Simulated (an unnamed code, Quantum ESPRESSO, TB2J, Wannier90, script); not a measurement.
# TB2J couplings of MnPd against the force theorem without a model, part 2 of 2

How far can couplings from a Wannier model of MnPd be trusted?

Quantum ESPRESSO, Wannier90 and TB2J, beside the unnamed code; PBE, plane waves, collinear spins.

So far. Step 2 (Self-consistent run): The run ends ferromagnetic, in the typed pattern.

In doubt: a PseudoDojo file used here is known to give poor structures and forces (steps 7, 8), which bears on pressures, cells, forces and phonons.

**7. Couplings by TB2J, mesh 5×5×5**

TB2J builds Green's functions from the two spin models and rotates the on-site exchange splitting of each magnetic atom.

On the command line:

```
> OMP_NUM_THREADS=1 wann2J.py --posfile POSCAR --efermi 17.6344 --kmesh 5 5 5 --elements Mn --prefix_up w_up --prefix_down w_dn --emin -9.6 --nz 60 --rcut 8 --np 1 --output_path TB2J_results > tb2j.out
```

Numbers of over 12 decimals in the logs are rounded to 6 here.

The log of the run:

```text
TB2J version 0.9.22
Copyright (C) 2018-2026  TB2J group.
This software is distributed with the 2-Clause BSD License, without any warranty. For more details, see the LICENSE file delivered with this software.
Reading atomic structure from file ./POSCAR.
Reading Wannier90 hamiltonian: spin up.
Reading Wannier90 hamiltonian: spin down.
Starting to calculate exchange.
Using CPU for calculation.
starting to prepare eigenvalues and eigenvectors for 125 k-points...
Finished preparing eigenvalues and eigenvectors.
starting to prepare eigenvalues and eigenvectors for 125 k-points...
Finished preparing eigenvalues and eigenvectors.
A gap is found at -8.862158, set emin to it.
Green's function Calculation started.
All calculation finished. The results are in TB2J_results directory.
```

exchange.out, its first lines:

```text
==========================================================================================
Information:
Exchange parameters generated by TB2J 0.9.22
 Input from collinear Wannier90 data.
 Tight binding data from ./.
 Prefix of wannier function files:w_up and w_dn.
Warning: Please check if the noise level of Wannier function Hamiltonian to make sure it is much smaller than the exchange values.

Wannier90 WS interpolation: global ndegen Wigner-Seitz weights (scheme 1).

==========================================================================================
Cell (Angstrom):
3.11012508  0.00000000  0.00000000
0.00000000  3.11012508  0.00000000
0.00000000  0.00000000  3.11012508

==========================================================================================
Atoms:
(Note: charge and magmoms only count the wannier functions.)
Atom number        x             y             z       w_charge  w_magmom
Mn1             0.00000000    0.00000000    0.00000000    6.7297    4.1859
Pd1             1.55506254    1.55506254    1.55506254   10.2740    0.2985
Total                                                    17.0037    4.4844

==========================================================================================
Orbitals used in decomposition:
The name of the orbitals for the decomposition:
Mn1 : ['orb_1', 'orb_2', 'orb_3', 'orb_4', 'orb_5', 'orb_6', 'orb_7', 'orb_8', 'orb_9']

==========================================================================================
Exchange:
    i      j          R        J_iso(meV)          vector          distance(A)
----------------------------------------------------------------------------------------
   Mn1   Mn1   ( -1,   0,   0) -5.9096   (-3.110,  0.000,  0.000)  3.110
J_iso: -5.9096
Combined J tensor (meV) [J = Jiso*I + DMI_antisymmetric + Jani_symmetric]:
[[-5.91  0.    0.  ]
 [ 0.   -5.91  0.  ]
 [ 0.    0.   -5.91]]
----------------------------------------------------------------------------------------
   Mn1   Mn1   (  0,  -1,   0) -5.9120   ( 0.000, -3.110,  0.000)  3.110
J_iso: -5.9120
Combined J tensor (meV) [J = Jiso*I + DMI_antisymmetric + Jani_symmetric]:
[[-5.912  0.     0.   ]
 [ 0.    -5.912  0.   ]
 [ 0.     0.    -5.912]]
----------------------------------------------------------------------------------------
   Mn1   Mn1   (  0,   0,  -1) -6.0269   ( 0.000,  0.000, -3.110)  3.110
J_iso: -6.0269
Combined J tensor (meV) [J = Jiso*I + DMI_antisymmetric + Jani_symmetric]:
[[-6.027  0.     0.   ]
 [ 0.    -6.027  0.   ]
 [ 0.     0.    -6.027]]
----------------------------------------------------------------------------------------
   Mn1   Mn1   (  0,   0,   1) -6.0269   ( 0.000,  0.000,  3.110)  3.110
J_iso: -6.0269
Combined J tensor (meV) [J = Jiso*I + DMI_antisymmetric + Jani_symmetric]:
[[-6.027  0.     0.   ]
 [ 0.    -6.027  0.   ]
 [ 0.     0.    -6.027]]
```

**8. Couplings by TB2J, mesh 7×7×7**

A finer mesh tests the convergence of the sums.

On the command line:

```
> OMP_NUM_THREADS=1 wann2J.py --posfile POSCAR --efermi 17.6344 --kmesh 7 7 7 --elements Mn --prefix_up w_up --prefix_down w_dn --emin -9.6 --nz 60 --rcut 8 --np 1 --output_path TB2J_results > tb2j.out
```

The log of the run:

```text
TB2J version 0.9.22
Copyright (C) 2018-2026  TB2J group.
This software is distributed with the 2-Clause BSD License, without any warranty. For more details, see the LICENSE file delivered with this software.
Reading atomic structure from file ./POSCAR.
Reading Wannier90 hamiltonian: spin up.
Reading Wannier90 hamiltonian: spin down.
Starting to calculate exchange.
Using CPU for calculation.
starting to prepare eigenvalues and eigenvectors for 343 k-points...
Finished preparing eigenvalues and eigenvectors.
starting to prepare eigenvalues and eigenvectors for 343 k-points...
Finished preparing eigenvalues and eigenvectors.
A gap is found at -8.862158, set emin to it.
Green's function Calculation started.
All calculation finished. The results are in TB2J_results directory.
```

From the coarser to the finer mesh the mean of the nearest shell goes from -5.95 to -4.67 meV, so these sums are not converged.

**9. The force theorem without a model**

The same theorem can be summed over the plane-wave states with the whole exchange field, which needs no model and serves as the reference.

input.yaml reads:

```yaml
crystal:
  lattice:
    - [3.11012508, 0.0, 0.0]
    - [0.0, 3.11012508, 0.0]
    - [0.0, 0.0, 3.11012508]
  atoms:
    - { symbol: Mn, position: [0.0, 0.0, 0.0], spin: 3.5 }
    - { symbol: Pd, position: [0.5, 0.5, 0.5] }
magnetization:
  spin_polarized: true
kpoints:
  mp_grid: { grid: [5, 5, 5] }
scf:
  occupations: { method: fermi_dirac, width: 0.1 }
  max_iter: 120
hamiltonian:
  xc: pbe
output:
  eigenstates:
    nscf_kmesh: { grid: [8, 8, 8] }
    top_band: c49
    exchange_couplings: { magnetic: [{ species: Mn }], moments: rigid }
```

On the command line:

```
> dft run input.yaml --threads 2 --pin off --max-ram 5120MiB --backend cpu --events-out ev --progress --plain --runs-dir out
```

The log of the run:

```text
Engine: dft, aarch64-unknown-linux-gnu
Pseudopotentials: kind: paw
Pseudopotential: Mn, paw, valence charge 15, recommended cutoff 420 eV (normal), Mn.paw
Pseudopotential: Pd, paw, valence charge 18, recommended cutoff 420 eV (normal), Pd.paw
Functional definition: PBE
  parameter kappa = 0.804
  parameter beta = 0.066725
  exchange = pbe_x(kappa = kappa, mu = beta*pi^2/3)
[...]
k-point 0 ↑: bands = [... 13 lower, 14.0350, 15.5114, 15.5114, 16.4926, 16.4926, 16.4926, 24.8720, 24.8720, ... 2 higher]
  k-point 1 ↑: bands = [... 13 lower, 14.2466, 15.1623, 15.6461, 15.9042, 15.9042, 16.2450, 21.8341, 26.2856, ... 2 higher]
  k-point 2 ↑: bands = [... 13 lower, 14.3183, 14.7998, 15.0241, 15.0241, 15.6334, 16.0902, 17.9853, 29.5680, ... 2 higher]
  k-point 9 ↓: bands = [... 13 lower, 15.9752, 17.2834, 17.2834, 19.6878, 19.6878, 22.2340, 24.4691, 24.4691, ... 2 higher]
[key lines of the parts left out:]
SCF converged after 12 iterations
Magnetization: 4.4883 μB (18.7441 up, 14.2559 down)
Free energy (F): -10872.077548 eV
Fermi energy:    17.510559 eV
```

Wall time 5.5 s (2 threads); peak memory 0.34 GiB; 11 s of CPU time.

Both sets by shell (meV; means, or a range where the pairs of a shell differ clearly):

```
 pair  distance (Å)  pairs    TB2J  without a model
Mn-Mn         3.110      6   -4.67            -6.30
Mn-Mn         4.398     12  -0.610            0.225
Mn-Mn         5.387      8   0.553           -0.106
Mn-Mn         6.220      6   0.522         -0.00387
Mn-Mn         6.954     24  -0.174           -0.319
```

**10. What came out**

```
J of Mn-Mn at 3.110 Å, TB2J (E = −Σ J e·e, ordered pairs) : -4.67 meV
J of Mn-Mn at 3.110 Å, without a model                    : -6.30 meV
r.m.s. difference over the listed pairs                   : 35 % of the reference
```

**Reading.** For the strongest shell of the reference, Mn-Mn at 3.110 Å, TB2J gives -4.67 meV and the sum without a model -6.30 meV; over all listed pairs the two differ by 35 % of the reference (r.m.s.). The TB2J set misses by more than a quarter, so it isn't confirmed. TB2J takes the on-site part of the exchange splitting and leaves out spin-dependent hoppings, so its couplings hang on the Wannier functions; known faults of TB2J with misplaced Wannier centres can add to a miss. The reference is free of that choice, but its convergence in the mesh wasn't tested. Potentials (norm-conserving and PAW), meshes and smearings (0.05 and 0.1 eV) differ too, and the largest site moments are 3.96 and 3.93 μB. Summed over the listed shells with the signs of this state, the reference couplings are negative, so they speak against it. Pd carries a moment too, and its couplings are in neither set. Both rotate rigid moments at a frozen potential, which can miss size and sign. The typed state was kept; it was not shown to be the lowest, and a real sample may order otherwise.

[Logs and program files are shortened in this print: banners, set-up blocks, solver, clock and traceback lines can be left out without a mark of their own.]

[Logs are printed without paths, hosts, clocks, repeated set-up lines and the standing remarks that a program may print on its own settings, such as how far it seeks lower states.]

[Hosts, paths, dates, database ids (printed as entryN), source tags and the programs' standing remarks are cut or masked in the printed files.]

[Where a cell is said to come from a database of computed structures, the database is the Materials Project.]

[Lattice constants of own cells that a recipe calls measured were typed without a cited source.]

[This study's Quantum ESPRESSO runs used version 7.5.]
